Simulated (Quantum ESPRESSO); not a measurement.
# SiC (Moissanite 3C): electronic free energy of the static lattice less the lowest against volume, fitted and tested on a withheld row

System: SiC (Moissanite 3C), 1 Si and 1 C in the cell, space group F-43m. From the study “SiC (Moissanite 3C): from Born charge to LO-TO splitting”.

Method: DFT LDA, scalar-relativistic, plane waves, PseudoDojo norm-conserving pseudopotentials (Quantum ESPRESSO 7.5). Settings shared by all rows: cutoff 90 Ry, 12×12×12 k-mesh, fixed occupations, SCF threshold 1.00e-12 Ry.

Each row is one run; the cell is scaled evenly and the fractional positions agree within 0.0002.

Computed values, one withheld (times on 4 MPI ranks of Arm Neoverse V1, shared host):

| volume (Å³/atom) | electronic free energy of the static lattice less the lowest (meV/atom) | time |
| --- | --- | --- |
| 9.5095 | 28.70 | 7.3 s |
| 9.813 | 6.84 | 6.5 s |
| 10.116 | 0.00 | 8.9 s |
| 10.42 | ? | 8.3 s |
| 10.723 | 23.56 | 8.2 s |

Q: Fit the rows given and predict the electronic free energy of the static lattice less the lowest at volume = 10.42 Å³/atom.

**Law.** Energy against volume follows the Birch–Murnaghan form, which is a polynomial in the Eulerian strain: second order (which fixes B′ at 4), a parabola in t = (V/10.116)^(−2/3) − 1. In symbols, E = c0 + c1 t + c2 t², with electronic free energy of the static lattice less the lowest in meV/atom.

**Fit.** Least squares on 4 rows gives c0 = 0.020178, c1 = -0.16972 and c2 = 16206.4.

| volume (Å³/atom) | t | computed | fit | computed − fit |
| --- | --- | --- | --- | --- |
| 9.5095 | 0.042079 | 28.70 | 28.709 | -0.009 |
| 9.813 | 0.02048 | 6.84 | 6.814 | 0.026 |
| 10.116 | 0 | 0.00 | 0.020 | -0.020 |
| 10.723 | -0.038104 | 23.56 | 23.556 | 0.004 |

The slope vanishes at t = 5.24e-6, so the minimum lies at V = 10.116 × (1 + t)^(−3/2) = 10.12 Å³/atom. There B = V d²E/dV² = (4/9)(1 + t)² (d²E/dt²) / V = 228 GPa.

**Prediction.** At volume = 10.42 Å³/atom, t = -0.019546, so the law predicts 6.215 meV/atom. The computed value is 6.16 meV/atom, 0.055 below the prediction. The row lies between fitted rows, so this is an interpolation.

[Hosts, paths, dates, database ids (printed as entryN), source tags and the programs' standing remarks are cut or masked in the printed files.]
